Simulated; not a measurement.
**Levels of theory for the phonons of CaSi2 (R-3m)**

Which level is worth its cost for the vibrations of CaSi2 (R-3m)?

Program: an electronic-structure code. Level of theory: DFT PBEsol, scalar-relativistic, plane waves, PAW; PAW set soft_1, in the first sound run; inputs show where later runs differ. Results are calculated unless marked as measured.

**1. Starting point**

Symmetry: R-3m, No. 166, trigonal system. Conventional cell: a = 3.838 Å, b = 3.838 Å, c = 15.836 Å, α = 90.00°, β = 90.00°, γ = 120.00°. Ca has 8 Si at 3.10 to 3.12 Å nearest. Nearest to Si lie 3 Si at 2.41 Å and 4 Ca at 3.10 to 3.12 Å. Farther neighbours are not listed.

**2. Bringing the structure to rest**

The cell and atoms are relaxed, since residual forces and stress would shift the frequencies.

Contents of input.yaml:

```yaml
crystal:
  lattice:
    - [1.9191307342, 1.108010646, 5.2785132902]
    - [-1.9191307342, 1.108010646, 5.2785132902]
    - [0.0, -2.216021292, 5.2785132902]
  atoms:
    - { symbol: Ca, position: [0.0, 0.0, 0.0] }
    - { symbol: Si, position: [0.80316045, 0.80316045, 0.80316045] }
    - { symbol: Si, position: [0.19683955, 0.19683955, 0.19683955] }
kpoints:
  mp_grid: { grid: [15, 15, 15] }
hamiltonian:
  xc: pbesol
  pseudopotentials: { kind: paw, paw: { folder: soft_1 }, xc_functional: pbe }
scf:
  occupations: { method: gaussian, width: 0.1 }
output:
  forces: true
  stress: true
  eigenvalues: true
  write_density: true
  write_potential: true
  elf: true
  volumetric_format: npy
relax:
  adjacent_minimum: "off"
  f_tol: 0.005
  max_steps: 80
  cell: { stress_tol: 0.05 }
```

The run is started by

```
dft run input.yaml --threads 4 --pin off --max-ram 16384MiB --backend cpu --events-out ev --progress --plain --runs-dir out
```

Numbers of over 12 decimals in the logs are rounded to 6 here.

What it wrote:

```text
basis.fft_grid_basis auto: the FFT boxes are laid along the combinations [[1, -1, 0], [0, 1, 0], [0, -1, 1]] of the cell's own vectors, 3.838, 5.725 and 3.838 Å long. The dense box has 27×40×27 points. Along the cell's own vectors, as sized, it would have 40×40×40, 2.19 times as many. Of the 12 symmetry operations that the crystal satisfies within crystal.symmetry.tolerance (time reversal apart; of a slab, those that [...]
Engine: dft, aarch64-unknown-linux-gnu
Pseudopotentials: kind: paw
Pseudopotential: Ca, paw, valence charge 10, recommended cutoff 420 eV (normal), soft_1/Ca.paw
Pseudopotential: Si, paw, valence charge 4, recommended cutoff 420 eV (normal), soft_1/Si.paw
Functional definition: PBEsol
  exchange = pbesol_x
  correlation = pbesol_c
Crystal: 3 atoms, lattice volume = 67.346 Å³
Basis set: ecut = 420 eV, 1325 PW (Γ), FFT grids on a1−a2, a2, −a2+a3, exchange–correlation on 54×80×54 points (8 copies of the dense FFT grid, shifted against one another)
Bands: 13, of which v1, the nominal top of the filled ones, is band 9 counted from 1 (8 counted from 0)
Symmetry: 12 space group operations
Space group: R-3m (ITA 166), of the structure as read, at distance tolerance 4.1e-5 Å
k-points: 344 of 3375
Non-local potential: Ca, projectors of the file, l = 0: 3, l = 1: 2, l = 2: 2
Non-local potential: Si, projectors of the file, l = 0: 2, l = 1: 2, l = 2: 1
PAW form: soft (Blöchl's): semilocal exchange-correlation on the pseudo side does not see the compensation charge
PAW frozen core: Ca, regenerated for the run's functional, and the local potential with it (the file was generated under x = pbe(κ = 0.804, μ = 0.219515), c = pbe(β = 0.066725))
PAW frozen core: Si, regenerated for the run's functional, and the local potential with it (the file was generated under x = pbe(κ = 0.804, μ = 0.219515), c = pbe(β = 0.066725))
PAW one-centre angular grid: Ca, 110 points (default); XC on 64 Gauss nodes
PAW one-centre angular grid: Si, 110 points (default); XC on 64 Gauss nodes
Initial density: superposition of atomic densities (chi_scale 0.1, normalization cell, long waves kept (reshape's long-wave potential 0.01 eV rms))
Initial wavefunctions: pseudopotential atomic-orbital guess
Functional: x = pbesol(κ = 0.804, μ = 0.123457), c = pbesol(β = 0.046)
SCF iter   1: F=—  HF=-3038.350300 eV  |F-HF|=—  |Δ(HF+E_count)|=         —  Δρ=3.30e-2  dr2=1.16e0  ethr=3.10e-3  ⟨swp⟩=7.3  Hψ=33784  notcnv=0
preconditioner: auto → Kerker (q_TF=auto, 2.190 Å⁻¹)  [metal: Δε(μ)=0.014 eV  Ē_g=6.402 eV  σ=0.100 eV  W_gap=0.08  n_scr=14 (ndim 8)  ℏωp=14.3 eV  f_vac=0.000  D(μ)=0.65/eV (n_scr^D=2)]
SCF iter   2: F=—  HF=-3038.103036 eV  |F-HF|=—  |Δ(HF+E_count)|=   2.47e-1  Δρ=1.99e-2  dr2=4.40e-1  ethr=3.10e-3  ⟨swp⟩=2.2  Hψ=8665  notcnv=0  defer=3
SCF iter   3: F=—  HF=-3037.971616 eV  |F-HF|=—  |Δ(HF+E_count)|=   1.31e-1  Δρ=3.88e-3  dr2=2.42e-2  ethr=2.44e-3  ⟨swp⟩=3.2  Hψ=7847  notcnv=0  defer=3
SCF iter   4: F=—  HF=-3037.966196 eV  |F-HF|=—  |Δ(HF+E_count)|=   5.42e-3  Δρ=1.33e-3  dr2=1.66e-3  ethr=1.35e-4  ⟨swp⟩=1.7  Hψ=7361  notcnv=0  defer=3
SCF iter   5: F=—  HF=-3037.966439 eV  |F-HF|=—  |Δ(HF+E_count)|=   2.44e-4  Δρ=1.73e-4  dr2=2.31e-5  ethr=9.21e-6  ⟨swp⟩=2.1  Hψ=6087  notcnv=0  defer=3
SCF iter   6: F=—  HF=-3037.966444 eV  |F-HF|=—  |Δ(HF+E_count)|=   4.25e-6  Δρ=3.31e-5  dr2=1.31e-6  ethr=1.28e-7  ⟨swp⟩=2.6  Hψ=6995  notcnv=0  defer=3
SCF iter   7: F=—  HF=-3037.966444 eV  |F-HF|=—  |Δ(HF+E_count)|=   2.80e-7  Δρ=7.95e-6  dr2=1.11e-7  ethr=5.56e-10  ⟨swp⟩=11.0  Hψ=37407  notcnv=0
SCF iter   8: F=-3037.966444 eV  HF=-3037.966444 eV  |F-HF|=9.54e-10  |Δ(HF+E_count)|=   3.43e-9  Δρ=1.72e-6  dr2=4.39e-9  ethr=5.56e-10  ⟨swp⟩=7.5  Hψ=23083  notcnv=0
SCF 1 converged in 8 iterations: F = -3037.966444 eV  dr2 = 4.39e-9
  greatest PAW one-centre occupation: 0.995 electrons in one spin orbital (limit 2), on the Ca atom at site 0 (counted from 0), in its partial waves of l = 0
relax step   1: F+E_penalty+E_count = -3037.96644393 eV  Δ(F+E_penalty+E_count) = +0.000e0 eV  max|allowed force component| = 9.574e-2 eV/Å  Δτ_max = 0.0000 Å  P = -1.514 GPa  Ω = 67.346 Å³  (8 SCF iters, dr2 threshold 1.00e-7 eV, accepted)
Crystal: 3 atoms, lattice volume = 65.189 Å³
Basis set: ecut = 420 eV, 1253 PW (Γ), FFT grids on a1−a2, a2, −a2+a3, exchange–correlation on 54×80×54 points (8 copies of the dense FFT grid, shifted against one another)
Initial density: handed on by an earlier stage of this run
Initial wavefunctions: those handed on with the density
iter 1 solved again at ethr=1.42e-5 eV; its pass at ethr=3.10e-3 eV (dr2=2.56e-3 eV) is discarded
SCF iter   1: F=—  HF=-3037.975628 eV  |F-HF|=—  |Δ(HF+E_count)|=         —  Δρ=1.30e-3  dr2=2.61e-3  ethr=1.42e-5  ⟨swp⟩=1.5  Hψ=35386  notcnv=0
preconditioner: auto → Kerker (q_TF=auto, 2.202 Å⁻¹)  [metal: Δε(μ)=0.016 eV  Ē_g=6.901 eV  σ=0.100 eV  W_gap=0.09  n_scr=14 (ndim 8)  ℏωp=14.5 eV  f_vac=0.000  D(μ)=0.79/eV (n_scr^D=2)]
SCF iter   2: F=—  HF=-3037.975149 eV  |F-HF|=—  |Δ(HF+E_count)|=   4.79e-4  Δρ=8.38e-4  dr2=1.12e-3  ethr=1.42e-5  ⟨swp⟩=1.0  Hψ=4480  notcnv=0
SCF iter   3: F=—  HF=-3037.974837 eV  |F-HF|=—  |Δ(HF+E_count)|=   3.11e-4  Δρ=1.69e-4  dr2=4.46e-5  ethr=6.22e-6  ⟨swp⟩=2.1  Hψ=5550  notcnv=0
SCF iter   4: F=—  HF=-3037.974832 eV  |F-HF|=—  |Δ(HF+E_count)|=   5.08e-6  Δρ=5.45e-5  dr2=2.85e-6  ethr=2.48e-7  ⟨swp⟩=2.3  Hψ=6005  notcnv=0
SCF iter   5: F=-3037.974833 eV  HF=-3037.974833 eV  |F-HF|=1.83e-8  |Δ(HF+E_count)|=   3.21e-7  Δρ=8.24e-6  dr2=5.21e-8  ethr=1.67e-9  ⟨swp⟩=11.1  Hψ=35783  notcnv=0
SCF 2 converged in 5 iterations: F = -3037.974833 eV  dr2 = 5.21e-8
relax step   2: F+E_penalty+E_count = -3037.97483275 eV  Δ(F+E_penalty+E_count) = -8.389e-3 eV  max|allowed force component| = 1.064e-1 eV/Å  Δτ_max = 0.0226 Å  P = +0.315 GPa  Ω = 65.189 Å³  energy of the carried Pulay correction = +2.535e-5 eV  (5 SCF iters, dr2 threshold 3.00e-7 eV, accepted)
Crystal: 3 atoms, lattice volume = 65.662 Å³
Basis set: ecut = 420 eV, 1271 PW (Γ), FFT grids on a1−a2, a2, −a2+a3, exchange–correlation on 54×80×54 points (8 copies of the dense FFT grid, shifted against one another)
iter 1 solved again at ethr=6.77e-7 eV; its pass at ethr=3.10e-3 eV (dr2=1.22e-4 eV) is discarded
SCF iter   1: F=—  HF=-3037.976220 eV  |F-HF|=—  |Δ(HF+E_count)|=         —  Δρ=3.43e-4  dr2=1.24e-4  ethr=6.77e-7  ⟨swp⟩=2.4  Hψ=35174  notcnv=0
preconditioner: auto → Kerker (q_TF=auto, 2.199 Å⁻¹)  [metal: Δε(μ)=0.000 eV  Ē_g=6.914 eV  σ=0.100 eV  W_gap=0.00  n_scr=14 (ndim 8)  ℏωp=14.5 eV  f_vac=0.000  D(μ)=0.82/eV (n_scr^D=2)]
SCF iter   2: F=—  HF=-3037.976196 eV  |F-HF|=—  |Δ(HF+E_count)|=   2.41e-5  Δρ=2.12e-4  dr2=4.78e-5  ethr=6.77e-7  ⟨swp⟩=1.0  Hψ=4486  notcnv=0
SCF iter   3: F=—  HF=-3037.976185 eV  |F-HF|=—  |Δ(HF+E_count)|=   1.07e-5  Δρ=3.47e-5  dr2=2.00e-6  ethr=2.65e-7  ⟨swp⟩=2.0  Hψ=5154  notcnv=0
SCF iter   4: F=-3037.976185 eV  HF=-3037.976185 eV  |F-HF|=2.62e-8  |Δ(HF+E_count)|=   3.08e-7  Δρ=1.31e-5  dr2=1.87e-7  ethr=1.67e-9  ⟨swp⟩=10.5  Hψ=34282  notcnv=0
SCF 3 converged in 4 iterations: F = -3037.976185 eV  dr2 = 1.87e-7
relax step   3: F+E_penalty+E_count = -3037.97618465 eV  Δ(F+E_penalty+E_count) = -1.352e-3 eV  max|allowed force component| = 1.376e-2 eV/Å  Δτ_max = 0.0080 Å  P = -0.070 GPa  Ω = 65.662 Å³  energy of the carried Pulay correction = +1.972e-5 eV  (4 SCF iters, dr2 threshold 3.00e-7 eV, accepted)
[...]
relax step   4: F+E_penalty+E_count = -3037.97620764 eV  Δ(F+E_penalty+E_count) = -2.299e-5 eV  max|allowed force component| = 5.377e-3 eV/Å  Δτ_max = 0.0005 Å  P = -0.026 GPa  Ω = 65.628 Å³  energy of the carried Pulay correction = +2.012e-5 eV  (3 SCF iters, dr2 threshold 1.74e-8 eV, accepted)
[...]
relax step   5: F+E_penalty+E_count = -3037.97621177 eV  Δ(F+E_penalty+E_count) = -4.135e-6 eV  max|allowed force component| = 6.649e-5 eV/Å  Δτ_max = 0.0004 Å  P = +0.000 GPa  Ω = 65.609 Å³  energy of the carried Pulay correction = +2.035e-5 eV  (4 SCF iters, dr2 threshold 1.81e-9 eV, accepted)
Initial wavefunctions: pseudopotential atomic-orbital guess (no wavefunctions were taken with the density)
iter 1 solved again at ethr=6.98e-7 eV; its pass at ethr=3.10e-3 eV (dr2=1.26e-4 eV) is discarded
SCF iter   1: F=—  HF=-3037.976196 eV  |F-HF|=—  |Δ(HF+E_count)|=         —  Δρ=5.94e-6  dr2=3.63e-9  ethr=6.98e-7  ⟨swp⟩=3.0  Hψ=44846  notcnv=0
eigensolver tolerance schedule: the retry pair's looser diagonalisation over-reported the residual by 34548.59 of it (diagonalisation noise at an unbounded share of the residual, at the tolerance the schedule requests for it); recorded, not acted on — ethr = c·dr2/N_el stays at c = 1.0e-1
SCF iter   2: F=—  HF=-3037.976191 eV  |F-HF|=—  |Δ(HF+E_count)|=   5.66e-6  Δρ=3.07e-6  dr2=8.98e-10  ethr=2.02e-11  ⟨swp⟩=3.4  Hψ=10249  notcnv=0
SCF iter   3: F=—  HF=-3037.976191 eV  |F-HF|=—  |Δ(HF+E_count)|=   1.34e-9  Δρ=4.27e-7  dr2=7.49e-11  ethr=4.99e-12  ⟨swp⟩=2.9  Hψ=7109  notcnv=0
SCF iter   4: F=-3037.976191 eV  HF=-3037.976191 eV  |F-HF|=7.28e-12  |Δ(HF+E_count)|=  2.46e-11  Δρ=1.26e-7  dr2=1.87e-11  ethr=1.00e-12  ⟨swp⟩=6.2  Hψ=22145  notcnv=0
SCF 6 converged in 4 iterations: F = -3037.976191 eV  dr2 = 1.87e-11
relax step   6: F+E_penalty+E_count = -3037.97619056 eV  Δ(F+E_penalty+E_count) = +2.121e-5 eV  max|allowed force component| = 7.327e-5 eV/Å  Δτ_max = 0.0000 Å  P = +0.000 GPa  Ω = 65.609 Å³  stress off target by 5.64e-4 GPa  SCF on the basis re-selected at this cell (its energy is not comparable with the rows above)  (4 SCF iters)
basis re-selected at this cell: Δ(F+E_penalty+E_count) = +2.121e-5 eV, ΔP = +0.000 GPa vs the last step (what re-selecting the basis moved, of the pressure what is left beyond the Pulay correction that the steps carried, after the strain that the cell walked since its last selection, with what the two solves' SCF thresholds leave and, on support functions, any second-order correction that the steps lacked; it is no m [...]
SCF converged after 4 iterations
Free energy (F): -3037.976191 eV
Harris-Foulkes:  -3037.976191 eV  (|F-HF|=7.28e-12)
Internal energy: -3037.972071 eV  (E = F + TS)
E sigma→0 (E₀):  -3037.974131 eV
Entropy (-TS):   -0.004120 eV (-1.373 meV/atom)
Fermi energy:    7.493381 eV
--- Per-component energies (eV) ---
  E_band       = -123.131251
  E_kinetic    = 335.780161
  E_local      = -827.433945  (includes V_loc(G=0)·N_el)
  E_nonlocal   = 136.781241
  E_hartree    = 280.645498
  E_xc         = -238.861691
  E_vxc        = -254.184629  (∫ρ·V_xc dr)
  E_paw        = -1838.956493  (= ΣΔE_a)
  E_vpaw       = -75.365096  (= ΣTr[D̂ρ^β])
  E_aug_tail   = 0.000072  (compensation charges beyond the density's cutoff)
  E_ewald      = -886.108829
  E_core_change = 0.181916  (= ΣΔE_core)
  E_smearing   = -0.004120  (= −TS)
  E_closure    = 0.000000  (closes the sum)
  Σ components = -3037.976191   (vs F -3037.976191, Δ=0.00e0)
--- Forces (eV/Å), atoms counted from 1 ---
  atom   1  Ca     0.00000000     0.00000000     0.00000000
  atom   2  Si    -0.00000000     0.00000000    -0.00007327
  atom   3  Si    -0.00000000    -0.00000000     0.00007327
  max |Σ_I F_I| component: 3.47e-18 eV/Å
--- Stress (GPa, compression-positive) ---
        0.000324      -0.000000      -0.000000
        0.000000       0.000324       0.000000
       -0.000000       0.000000       0.000564
  P = ⅓ Tr σ = 0.0004 GPa (0.004 kbar)
--- Band table (eV; the first three rows and the last of 344) ---
  k-point 0: bands = [... 5 lower, 3.2224, 5.0587, 6.5490, 6.5490, 9.5859, 10.4748, 10.4748, 10.4837]
  k-point 1: bands = [... 5 lower, 3.2134, 5.1380, 6.1575, 6.4490, 9.8544, 10.2583, 10.2767, 10.5435]
  k-point 2: bands = [... 5 lower, 3.1731, 5.3135, 5.4030, 6.1974, 9.6500, 10.0160, 10.2779, 11.0948]
  k-point 343: bands = [... 5 lower, 1.6078, 6.3061, 6.7685, 8.1898, 8.6590, 9.3376, 9.3444, 10.6615]
--- Relaxed structure (5 steps of the walk, 5 accepted, 1 SCFs on fresh bases) ---
  F+E_penalty+E_count = -3037.97619056 eV   max|allowed force component| = 7.327e-5 eV/Å   (the final SCF, on the basis selected at the relaxed cell)
  cell:  # Å, volume = 65.6087 Å³
    - [1.904392, 1.099501, 5.222259]
    - [-1.904392, 1.099501, 5.222259]
    - [0, -2.199002, 5.222259]
  atoms:
    - { symbol: Ca, position: [0, 0, 0] }
    - { symbol: Si, position: [0.802297, 0.802297, 0.802297] }
    - { symbol: Si, position: [0.197703, 0.197703, 0.197703] }
```

The job ended after 22 s (4 threads of Arm Neoverse V2, shared host; peak memory 0.58 GiB; 86 s of CPU time).

The steps of the relaxation:

```csv
step,energy less that of the first step (eV),largest force component (eV/Å),pressure (GPa),volume (Å³)
1,0.0000,0.0957,-1.51,67.35
2,-0.0084,0.1064,0.31,65.19
3,-0.0097,0.0138,-0.07,65.66
4,-0.0098,0.0054,-0.03,65.63
5,-0.0098,0.0001,0.00,65.61
6*,-0.0097,0.0001,0.00,65.61
```

Relaxation steps marked * repeat the geometry before them on a plane-wave basis chosen anew for their cell, so energy and pressure can jump there.

Forces are held to the 12 operations that the run works with; a distortion that breaks them can't arise in this run.

```csv
"conventional cell, symmetrised",before,after,change
a (Å),3.838,3.809,-0.8 %
b (Å),3.838,3.809,-0.8 %
c (Å),15.836,15.667,-1.1 %
volume (Å³/atom),22.45,21.87,-2.6 %
```

The atoms that moved most (Å, as changes of fractional coordinates times the final cell):

```csv
atom,dx,dy,dz,length
Si3,0.000,0.000,0.014,0.014
Si2,0.000,0.000,-0.014,0.014
```

Final coordinates:

```xyz
3
Lattice="1.9044 1.0995 5.2223 -1.9044 1.0995 5.2223 0.0000 -2.1990 5.2223" Properties=species:S:1:pos:R:3 pbc="T T T"
Ca    0.0000    0.0000    0.0000
Si    0.0000    0.0000   12.5694
Si    0.0000    0.0000    3.0974
```

This step gave:

| Property | Result |
| --- | --- |
| pressure | 4.04e-4 GPa |
| volume per atom | 21.87 Å³ |
| gap on the k-mesh | 0 eV |

Valence density in the ac plane of the conventional cell at fractional y = 0.000, with atoms of Ca and Si within 0.2 Å of it. It is the smooth field of the valence electrons, not physical close to the nuclei.

Ten steps, logarithmic in the rise over the least value, from '_' (0.0 e/Å³) to '@' (5.6 e/Å³), each cell a mean:
```
@@%%##==::..........--**%%@@
====--::..............::--==
::::::::::::::::::::::::::::
--======--------------====--
::--====----::::::--====--::
======--::::......::----====
------::............::::----
............::::::..........
________....::::::..________
________..::::::::....______
______..::--------::::..____
____..::--========--::..____
____..::----======--::..____
______..::::------::....____
________....::::::....______
________..::::::::....______
::..........::::..........::
==----::::..........::------
----==----::....::::--====--
::--====----::::----====----
----------------------------
::::::::::::::::::::::::::::
**++==::..............--==++
@@@@##++::..______..--**%%@@
```
Columns run along a (3.8 Å), rows up along c (15.7 Å), edges of the conventional cell, whose origin can differ from the input's. Atoms in or near the plane, at fractional coordinates: Ca at (0.00, 0.00), Si at (0.00, 0.80), Si at (0.00, 0.20).

ELF in the ac plane of the conventional cell at fractional y = 0.000, with atoms of Ca and Si within 0.2 Å of it. It is the smooth field of the valence electrons, not physical close to the nuclei.

Ten even steps from '_' (0.04) to '@' (0.92), each cell a mean:
```
%%%%##==..__::::..__..++%%%%
--::....::==++**++--......::
--====++++**********++====--
==++######**++++**######**++
====++####**====++**####++==
####%%%%**==::..::++##%%####
@@@@%%**--..______..==##@@@@
##**==..____....______::++**
....__________..________....
______..::----------::..____
____..--++**##%%##**==::____
____..--**%%@@@@@@##++::____
____..--**%%@@@@%%##++::____
____..::==**####**++--..____
______....::::::::::..______
::::..______....________..::
%%##++::____________..--**%%
@@@@@@##==..______::++%%@@@@
****####**==--::--++####****
--==**####**++==++##%%##++--
++****####**++++**######**++
::::--==++********++==--::::
++==::....--++++==::....--==
%%%%%%++..__......__::##%%%%
```
Columns run along a (3.8 Å), rows up along c (15.7 Å), edges of the conventional cell, whose origin can differ from the input's. Atoms in or near the plane, at fractional coordinates: Ca at (0.00, 0.00), Si at (0.00, 0.80), Si at (0.00, 0.20).

Electrostatic potential energy in the ac plane of the conventional cell at fractional y = 0.000, with atoms of Ca and Si within 0.2 Å of it. With pseudopotentials it is smooth inside the atoms' cores, unlike the true potential.

Ten even steps from '0' (-29 eV) to '9' (11 eV), each cell a mean:
```
00268999987410
67889999999877
88999988899998
33688888888753
62058999997303
22479999998632
88999988999998
99998877889999
99998888889999
99999999999999
99999988899999
99999888889999
99999888889999
99999988999999
99999988999999
99998887888999
99998888889999
77899999999887
21268999998512
41168999987402
56788888888865
89999998999998
45789999998765
00158899987300
```
Columns run along a (3.8 Å; values clipped at the 3rd and 97th percentile), rows up along c (15.7 Å), edges of the conventional cell, whose origin can differ from the input's. Atoms in or near the plane, at fractional coordinates: Ca at (0.00, 0.00), Si at (0.00, 0.80), Si at (0.00, 0.20).

In this step the volume went from 22.45 to 21.87 Å³/atom.

**3. Tight relaxation**

Phonons need a cell at rest on their own settings, so the relaxation is repeated with tight tolerances on forces and stress, using the mesh and the filling of the phonon run that follows.

input.yaml, the sections that differ from step 2:

```yaml
crystal:
  lattice:
    - [1.9043917027, 1.0995010622, 5.2222585973]
    - [-1.9043917027, 1.0995010622, 5.2222585973]
    - [0.0, -2.1990021244, 5.2222585973]
  atoms:
    - { symbol: Ca, position: [0.0, 0.0, 0.0] }
    - { symbol: Si, position: [0.8022974169, 0.8022974169, 0.8022974169] }
    - { symbol: Si, position: [0.1977025831, 0.1977025831, 0.1977025831] }
scf:
  occupations: { method: methfessel_paxton, width: 0.2 }
output:
  forces: true
  stress: true
  eigenvalues: true
relax:
  adjacent_minimum: "off"
  f_tol: 0.001
  max_steps: 60
  cell: { stress_tol: 0.01 }
# kpoints, hamiltonian: as in step 2
```

What it wrote:

```text
[...]
Crystal: 3 atoms, lattice volume = 65.609 Å³
Basis set: ecut = 420 eV, 1271 PW (Γ), FFT grids on a1−a3, a2−a3, a3, exchange–correlation on 54×54×80 points (8 copies of the dense FFT grid, shifted against one another)
Bands: 13, of which v1, the nominal top of the filled ones, is band 9 counted from 1 (8 counted from 0)
Symmetry: 12 space group operations
[...]
--- Relaxed structure (1 steps of the walk, 1 accepted, 1 SCFs on fresh bases) ---
[...]
cell:  # Å, volume = 65.6087 Å³
    - [1.904392, 1.099501, 5.2222585973]
    - [-1.904392, 1.099501, 5.2222585973]
    - [0.0, -2.199002, 5.2222585973]
  atoms:
    - { symbol: Ca, position: [0.0, 0.0, 0.0] }
    - { symbol: Si, position: [0.802297, 0.802297, 0.802297] }
    - { symbol: Si, position: [0.197703, 0.197703, 0.197703] }
[key lines of the parts left out:]
SCF converged after 6 iterations
Free energy (F): -3037.974140 eV
Fermi energy:    7.498409 eV
P = ⅓ Tr σ = 0.0014 GPa (0.014 kbar)
```

Wall time 7.6 s (4 threads); peak memory 0.56 GiB.

Little changed from the start: no atom moved by 0.005 Å and no cell edge by 0.1 %.

Numbers from this step:

* pressure: 0.001443 GPa

The largest force component left is 0.20 meV/Å and the pressure is 0.001 GPa, within the tolerances set. The cell now holds 21.87 Å³/atom.

(Continued in part 2 of 2.)

[Logs are printed without paths, hosts, clocks, repeated set-up lines and the standing remarks that a program may print on its own settings, such as how far it seeks lower states.]

[Hosts, paths, dates, database ids (printed as entryN), source tags and the programs' standing remarks are cut or masked in the printed files.]
